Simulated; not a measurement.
# The (111) face of bcc Ba (12-atom slab): surface electronic structure, part 3 of 3

Aim: the bands that angle-resolved photoemission would see on the (111) face of bcc Ba (12-atom slab), and the vacuum level. Spin–orbit coupling is left out of the bands unless a step names it.

DFT, PBEsol, plane-wave PAW, default files, scalar-relativistic.

So far, work function, upper face (eV): step 3 (relaxation) 2.40; step 4 (layer-resolved bands, DOS and potential) 2.40.

## 5. Other settings: hamiltonian.dispersion = "d4"

This step: DFT, PBEsol, plane-wave PAW, default files, scalar-relativistic; changed: hamiltonian.dispersion = "d4".

Some settings are changed to see whether the read-outs move.

Input file input.yaml:

```yaml
crystal:
  lattice:
    - [7.0894525882, 0.0, 0.0]
    - [3.5447262941, 6.1396460403, 0.0]
    - [0.0, 0.0, 31.918412947]
  atoms:
    - { symbol: Ba, position: [0.0, 0.0, 0.743562709] }
    - { symbol: Ba, position: [0.3333333333, 0.3333333333, 0.6935840387] }
    - { symbol: Ba, position: [0.6666666667, 0.6666666667, 0.660675921] }
    - { symbol: Ba, position: [0.0, 0.0, 0.6129983982] }
    - { symbol: Ba, position: [0.3333333333, 0.3333333333, 0.568007538] }
    - { symbol: Ba, position: [0.6666666667, 0.6666666667, 0.522669179] }
    - { symbol: Ba, position: [0.0, 0.0, 0.477330821] }
    - { symbol: Ba, position: [0.3333333333, 0.3333333333, 0.431992462] }
    - { symbol: Ba, position: [0.6666666667, 0.6666666667, 0.3870016018] }
    - { symbol: Ba, position: [0.0, 0.0, 0.339324079] }
    - { symbol: Ba, position: [0.3333333333, 0.3333333333, 0.3064159613] }
    - { symbol: Ba, position: [0.6666666667, 0.6666666667, 0.256437291] }
kpoints:
  mp_grid: { grid: [6, 6, 1] }
scf:
  occupations: { method: fermi_dirac, width: 0.05 }
  n_extra_bands: 41
hamiltonian:
  xc: pbesol
  pseudopotentials: { kind: paw }
  dispersion: d4
output:
  forces: true
  write_potential: true
  volumetric_format: []
  dos:
    projected: true
    de: 0.05
    e_range: [-30, 12]
    method: { smearing: { sigma: 0.15, scheme: gaussian } }
```

Started as:

```sh
$ dft run input.yaml --threads 4 --pin off --max-ram 12288MiB --backend cpu --events-out ev --progress --plain --runs-dir out
```

Numbers of over 12 decimals in the logs are rounded to 6 here.

The log of the run:

```text
[...]
Crystal: 12 atoms, lattice volume = 1389.304 Å³
Basis set: ecut = 420 eV, 27113 PW (Γ), exchange–correlation on 96×96×432 points (8 copies of the dense FFT grid, shifted against one another)
Bands: 101, of which v1, the nominal top of the filled ones, is band 60 counted from 1 (59 counted from 0)
Symmetry: 12 space group operations
[...]
k-points: 7 of 36
[...]
SCF iter   1: F=—  HF=-70349.793849 eV  |F-HF|=—  |Δ(HF+E_count)|=         —  Δρ=1.38e-3  dr2=3.90e-1  ethr=1.77e-3  ⟨swp⟩=12.6  Hψ=5445  notcnv=0  defer=51
[...]
SCF iter   8: F=-70349.787090 eV  HF=-70349.787090 eV  |F-HF|=5.68e-9  |Δ(HF+E_count)|=   1.46e-8  Δρ=5.50e-7  dr2=2.44e-8  ethr=8.33e-11  ⟨swp⟩=27.3  Hψ=6772  notcnv=0
WARN: dispersion: an atom stands within reach of a switch of its C6 between two reference coordination numbers of its element: through that C6 alone, e_disp changes by 0.025 eV or more while the distances to its neighbours run over a stretch of 0.05 Å that contains this geometry (sites counted from 0 in the run's list of atoms or, in a supercell that it derives, in that cell's: here a list of 12) — site 3 (Ba): coordination number 8.040 (about 7.56 to 8.52 with every neighbour 0.05 Å farther or nearer), switch near 8.078 between the references 1.478 (weight 1.00) and 14.677 (weight 0.00), e_disp changing by some 0.03 eV; [rest of the remark cut]
SCF 1 converged in 8 iterations: F = -70349.787090 eV  dr2 = 2.44e-8
[...]
SCF converged after 8 iterations
Free energy (F): -70349.787090 eV
[...]
Internal energy: -70349.651191 eV  (E = F + TS)
E sigma→0 (E₀):  -70349.719140 eV
Entropy (-TS):   -0.135899 eV (-11.325 meV/atom)
Fermi energy:    2.092595 eV
[...]
--- Forces (eV/Å), atoms counted from 1 ---
  atom   1  Ba    -0.00000000    -0.00000000    -0.01561915
  atom   2  Ba     0.00000000    -0.00000000     0.00320988
  atom   3  Ba     0.00000000     0.00000000    -0.00658391
  atom   4  Ba     0.00000000     0.00000000    -0.00331911
  atom   5  Ba    -0.00000000    -0.00000000    -0.23617903
  atom   6  Ba    -0.00000000    -0.00000000    -0.00552125
  atom   7  Ba     0.00000000     0.00000000     0.00552125
  atom   8  Ba     0.00000000     0.00000000     0.23617903
  atom   9  Ba    -0.00000000    -0.00000000     0.00331911
  atom  10  Ba    -0.00000000    -0.00000000     0.00658391
  atom  11  Ba    -0.00000000     0.00000000    -0.00320988
  atom  12  Ba     0.00000000     0.00000000     0.01561915
  max |Σ_I F_I| component: 1.39e-17 eV/Å
--- Band table (eV; the first three rows and the last of 7) ---
  k-point 0: bands = [... 56 lower, 1.8440, 2.1890, 2.1890, 2.1937, 2.3410, 2.3456, 2.4357, 2.4357, ... 37 higher]
  k-point 1: bands = [... 56 lower, 1.8772, 1.9352, 1.9679, 2.0475, 2.1428, 2.2621, 2.3414, 2.4212, ... 37 higher]
  k-point 2: bands = [... 56 lower, 1.7008, 1.8433, 1.9171, 1.9850, 2.1695, 2.1874, 2.2574, 2.4455, ... 37 higher]
  k-point 6: bands = [... 56 lower, 1.5647, 1.6574, 1.6574, 1.6683, 2.2488, 2.2488, 2.5265, 2.5638, ... 37 higher]
```

Wall time 30 s (4 threads of Arm Neoverse V1, shared host); peak memory 3.5 GiB.

Numbers from this step:

* free energy: -70349.7871 eV
* energy at zero smearing: -70349.7191 eV

The DOS has structure finer than the step of the table below, so its rows give means over 1 eV, whole bins alone (the curve runs from -30.0 to 2.52 eV). Peaks (eV: height): total -28.8: 50.6, -14.8: 40.2, -13.9: 107, 0.9: 45.6; Ba 5d* 0.9: 44.2; Ba 6s -0.5: 13.8; Ba 6p -1.0: 0.277; Ba 5p -14.8: 40.0, -13.9: 107.

* holds the states left over by the projection beside any projected weight of its own. DOS against E, zero at the Fermi level; means over each step; values in states/eV/cell:

```tsv
E (eV)	total	Ba 5d*	Ba 6s	Ba 6p	Ba 5p	Ba 5s
-29	19.8	0	0.258	0	0.00133	19.5
-28	0.531	0	0.00697	0	0	0.524
-27	0	0	0	0	0	0
-26	0	0	0	0	0	0
-25	0	0	0	0	0	0
-24	0	0	0	0	0	0
-23	0	0	0	0	0	0
-22	0	0	0	0	0	0
-21	0	0	0	0	0	0
-20	0	0	0	0	0	0
-19	0	0	0	0	0	0
-18	0	0	0	0	0	0
-17	0	0	0	0	0	0
-16	0	0	0	0	0	0
-15	12.2	0	0.0538	0	12.2	0
-14	59.4	0	0.387	0	59.0	0
-13	0.314	0	6.5e-4	0	0.314	0
-12	0	0	0	0	0	0
-11	0	0	0	0	0	0
-10	0	0	0	0	0	0
-9	0	0	0	0	0	0
-8	0	0	0	0	0	0
-7	0	0	0	0	0	0
-6	0	0	0	0	0	0
-5	0	0	0	0	0	0
-4	0	0	0	0	0	0
-3	0.186	6.9e-4	0.184	0.00169	0	0
-2	2.91	0.0460	2.79	0.0743	0	0
-1	10.7	1.79	8.72	0.219	0	0
0	22.2	16.3	5.90	0.0858	0	0
1	35.2	34.0	1.20	0.0339	0	0
2	21.3	20.5	0.766	0.0106	0	0
```

The work function move by 0.00 eV at most against the base run, as it must, since a dispersion term adds to energy and forces alone.

## 6. Outcome

```
work function : 2.40 eV
```

In words: The Fermi level of the (111) face of bcc Ba (12-atom slab) lies 2.40 eV below the vacuum. Only the strongest levels a point were stored, too few to count surface states. At 21.2 eV the valence spectrum has its highest listed peak within 10.8 eV at 0.2 eV (Ba 5d*). At 1486.7 eV the valence spectrum has its highest listed peak within 13 eV at 0.3 eV (Ba 5d*), and the deeper Ba 5p line at 14.0 eV is higher still (without the spin–orbit splitting that a measurement shows). The shell named is the one with most of the intensity, cross sections included, not always the one with most states there. In the main run, from 1486.7 eV towards hard X-rays the Ba 5s share grows by 14 points, as its cross section falls more slowly with photon energy than those of the shells it gains on. Spin–orbit coupling is left out, which matters for the heavy atoms here.

[Logs are printed without paths, hosts, clocks, repeated set-up lines and the standing remarks that a program may print on its own settings, such as how far it seeks lower states.]

[Hosts, paths, dates, database ids (printed as entryN), source tags and the programs' standing remarks are cut or masked in the printed files.]

[Maps of the electrostatic potential energy from the program leave out the sawtooth potential of an applied field or a dipole correction, so their vacuum need not be flat; work functions include it.]
